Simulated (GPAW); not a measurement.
# TiO2 (Rutile): convergence and level of theory in optics, part 2 of 2

Aim: to see which settings the spectrum of TiO2 (Rutile) depends on, and what each costs.

GPAW 26.7.0; DFT, PBE, plane-wave PAW (GPAW data sets), scalar-relativistic, RPA, optical limit.

So far, electronic dielectric constant ε∞, mean over x, y and z (by symmetry where fewer were run): step 4 (dielectric function, RPA) 6.99.

**8. Scissors of 2 eV**

A scissors shift moves all empty bands up rigidly, as a cheap stand-in for the quasiparticle correction.

File df.py:

```python
from gpaw.response.df import DielectricFunction

df = DielectricFunction('full.gpw', frequencies={'type': 'nonlinear', 'domega0': 0.03, 'omega2': 8},
                        ecut=30,
                        eta=0.2,
                        nbands=47,
                        eshift=2,
                        txt='df.txt')
for direction in ['x']:
    df.get_dielectric_function(xc='RPA', direction=direction, filename=f'df_{direction}.csv')
```

Started as:

```
> OMP_NUM_THREADS=1 python df.py
```

Numbers of over 12 decimals in the logs are rounded to 6 here.

Output:

```text
Using integrator: PointIntegrator
NonLinearFrequencyDescriptor(from 0.000 to 81.948 eV, 522 points)
Nonperiodic BCs:  [False False False]
Using integrator: PointIntegrator
NonLinearFrequencyDescriptor(from 0.000 to 81.948 eV, 522 points)
Nonperiodic BCs:  [False False False]

Calculating chi0 body with:
    Ground state adapter containing:
    Number of spins: 1
    Number of kpoints: 360
    Number of irreducible kpoints: 78
    Number of completely occupied states: 24
    Number of partially occupied states: 24

    Linear response parametrization:
    q_c: [0.0, 0.0, 0.0]
[...]
Calculating chi0 optical extensions with:
    Ground state adapter containing:
    Number of spins: 1
    Number of kpoints: 360
    Number of irreducible kpoints: 78
    Number of completely occupied states: 24
    Number of partially occupied states: 24

    Linear response parametrization:
    Number of frequency points: 522
    Planewave cutoff: 30.0
    Number of bands: 47
    Number of planewaves: 23
    Broadening (eta): 0.2
Integrating chi0 head and wings.

Symmetries of q_c:
    Direct symmetries (Uq -> q): 8
    Indirect symmetries (TUq -> q): 0
In total 8 allowed symmetries.

78 groups of equivalent kpoints. 78.333333% reduction.

Integral kind: spectral function wings
```

Elapsed: 17 s, on 1 thread of Arm Neoverse V2, shared host; peak memory 0.24 GiB.

Numbers from this step:

| Property | Result |
| --- | --- |
| electronic dielectric constant ε∞ along x | 5.032 |

The Im ε has structure finer than the step of the table below, so its rows give means over 1 eV, whole bins alone (the curve runs from 0 to 19.9 eV). Peaks (eV: height): base run 4.0: 7.44, 7.6: 5.61; scissors of 2 eV 6.0: 7.47, 9.5: 5.61.

The runs together. The Im ε by photon energy; means over each step:

```tsv
photon energy (eV)	base run	scissors of 2 eV
1	0.139	0.0345
2	0.665	0.0836
3	5.35	0.188
4	7.18	0.699
5	5.35	5.38
6	3.62	7.22
7	4.85	5.37
8	4.77	3.64
9	2.41	4.86
10	1.65	4.78
11	1.27	2.42
12	1.22	1.67
13	1.45	1.28
14	1.08	1.24
15	1.06	1.46
16	1.02	1.08
17	1.14	1.06
18	1.27	1.02
19	1.52	1.14
```

ε∞ along x goes from 6.56 to 5.03, at about the same cost with the bands' step included (this step alone took 17 s, against 17 s). The two runs hold different numbers of directions, so their times don't compare closely.

**9. ALDA kernel**

The adiabatic LDA kernel adds short-range exchange and correlation to the response; in crystals it binds no excitons.

This step: DFT, PBE, plane-wave PAW (GPAW data sets), scalar-relativistic, linear-response TDDFT with the ALDA kernel, optical limit (GPAW 26.7.0).

File df.py:

```python
from gpaw.response.df import DielectricFunction

df = DielectricFunction('full.gpw', frequencies={'type': 'nonlinear', 'domega0': 0.03, 'omega2': 8},
                        ecut=30,
                        eta=0.2,
                        nbands=47,
                        txt='df.txt')
for direction in ['x']:
    df.get_dielectric_function(xc='ALDA', direction=direction, filename=f'df_{direction}.csv')
```

Started as:

```
> OMP_NUM_THREADS=1 python df.py
```

Output:

```text
Using integrator: PointIntegrator
NonLinearFrequencyDescriptor(from 0.000 to 81.948 eV, 522 points)
Nonperiodic BCs:  [False False False]
Using integrator: PointIntegrator
NonLinearFrequencyDescriptor(from 0.000 to 81.948 eV, 522 points)
Nonperiodic BCs:  [False False False]

Calculating chi0 body with:
    Ground state adapter containing:
    Number of spins: 1
    Number of kpoints: 360
    Number of irreducible kpoints: 78
    Number of completely occupied states: 24
    Number of partially occupied states: 24

    Linear response parametrization:
    q_c: [0.0, 0.0, 0.0]
[...]
Calculating chi0 optical extensions with:
    Ground state adapter containing:
    Number of spins: 1
    Number of kpoints: 360
    Number of irreducible kpoints: 78
    Number of completely occupied states: 24
    Number of partially occupied states: 24

    Linear response parametrization:
    Number of frequency points: 522
    Planewave cutoff: 30.0
    Number of bands: 47
    Number of planewaves: 23
    Broadening (eta): 0.2
Integrating chi0 head and wings.

Symmetries of q_c:
    Direct symmetries (Uq -> q): 8
    Indirect symmetries (TUq -> q): 0
In total 8 allowed symmetries.

78 groups of equivalent kpoints. 78.333333% reduction.

Integral kind: spectral function wings
```

Run time: 18 s. Hardware: 1 thread; peak memory 0.37 GiB.

This step gave:

- electronic dielectric constant ε∞ along x: 6.567

The runs together. Table of Im ε by photon energy; read off at these points:

```tsv
photon energy (eV)	base run	ALDA kernel
0.0	0	0
0.5	0.0577	0.0579
1.0	0.131	0.132
1.5	0.252	0.253
2.0	0.541	0.544
2.5	1.68	1.70
3.0	6.42	6.47
3.5	7.24	7.27
4.0	7.42	7.40
4.5	7.15	7.11
5.0	5.26	5.21
5.5	3.87	3.82
6.0	3.45	3.41
6.5	3.82	3.80
7.0	5.13	5.14
7.5	5.56	5.58
8.0	4.92	4.92
8.5	3.54	3.54
9.0	2.14	2.15
9.5	1.89	1.90
10.0	1.64	1.64
10.5	1.40	1.41
11.0	1.26	1.27
11.5	1.24	1.25
12.0	1.22	1.22
12.5	1.19	1.21
13.0	1.58	1.63
13.5	1.38	1.41
14.0	1.04	1.06
14.5	0.942	0.966
15.0	1.13	1.16
15.5	1.04	1.07
16.0	0.954	0.976
16.5	1.15	1.17
17.0	1.15	1.18
17.5	1.14	1.17
18.0	1.27	1.30
18.5	1.44	1.50
19.0	1.53	1.58
19.5	1.52	1.57
```

ε∞ along x hardly moves (6.558 to 6.567), at about the same cost with the bands' step included (this step alone took 18 s, against 17 s). The two runs hold different numbers of directions, so their times don't compare closely.

**10. Cost and result**

Missteps, static runs and runs along another axis are left out of this table.

Times include the step that made the bands; memory is that of the last step alone.

Times are for 1 thread of Arm Neoverse V2, shared host. Results by setting:

```tsv
no.	run	electronic dielectric constant ε∞ along x	time	memory (GiB)
1	dielectric function, RPA	6.558	1.7 min	0.24
2	bootstrap kernel with scissors of 1.5 eV	6.139	1.7 min	0.24
3	broadening, 0.5 eV	6.501	1.7 min	0.24
4	scissors of 2 eV	5.032	1.7 min	0.24
5	ALDA kernel	6.567	1.7 min	0.37
```

**11. Results**

```json
{
 "electronic dielectric constant ε∞, mean over x, y and z (by symmetry where fewer were run) (RPA)": "6.99"
}
```

In words: ε∞, missteps apart, moves most in “scissors of 2 eV, E ∥ x” (-23 %) and “bootstrap kernel with scissors of 1.5 eV, E ∥ x” (-6 %). It changes by under 1 % in “broadening, 0.5 eV, E ∥ x” and “ALDA kernel, E ∥ x”. On the mesh the gap is 1.88 eV and the least direct gap 1.88 eV. Across the runs of step 10 the electronic dielectric constant ε∞ along x runs from 5.03 (scissors of 2 eV) to 6.57 (ALDA kernel). In the base spectrum excitons and phonon-assisted transitions are missing; PBE gaps are as a rule too small, which pulls the onset down and ε∞ up. Long-range and bootstrap kernels model the attraction of electron and hole only roughly. In this version of GPAW the matrix elements of the optical limit are incomplete, which can lower ε − 1 by up to a tenth where first-row anions or d states rule, and shift it by more in d metals. In the base run the sum runs over mesh points 0.23 Å⁻¹ apart with no interpolation, so peaks are partly noise of the mesh and static values carry its error.

[Machine, clock and banner lines and Python warnings are left out of the logs.]

[Logs are printed without paths, hosts, clocks, repeated set-up lines and the standing remarks that a program may print on its own settings, such as how far it seeks lower states.]

[Hosts, paths, dates, database ids (printed as entryN), source tags and the programs' standing remarks are cut or masked in the printed files.]
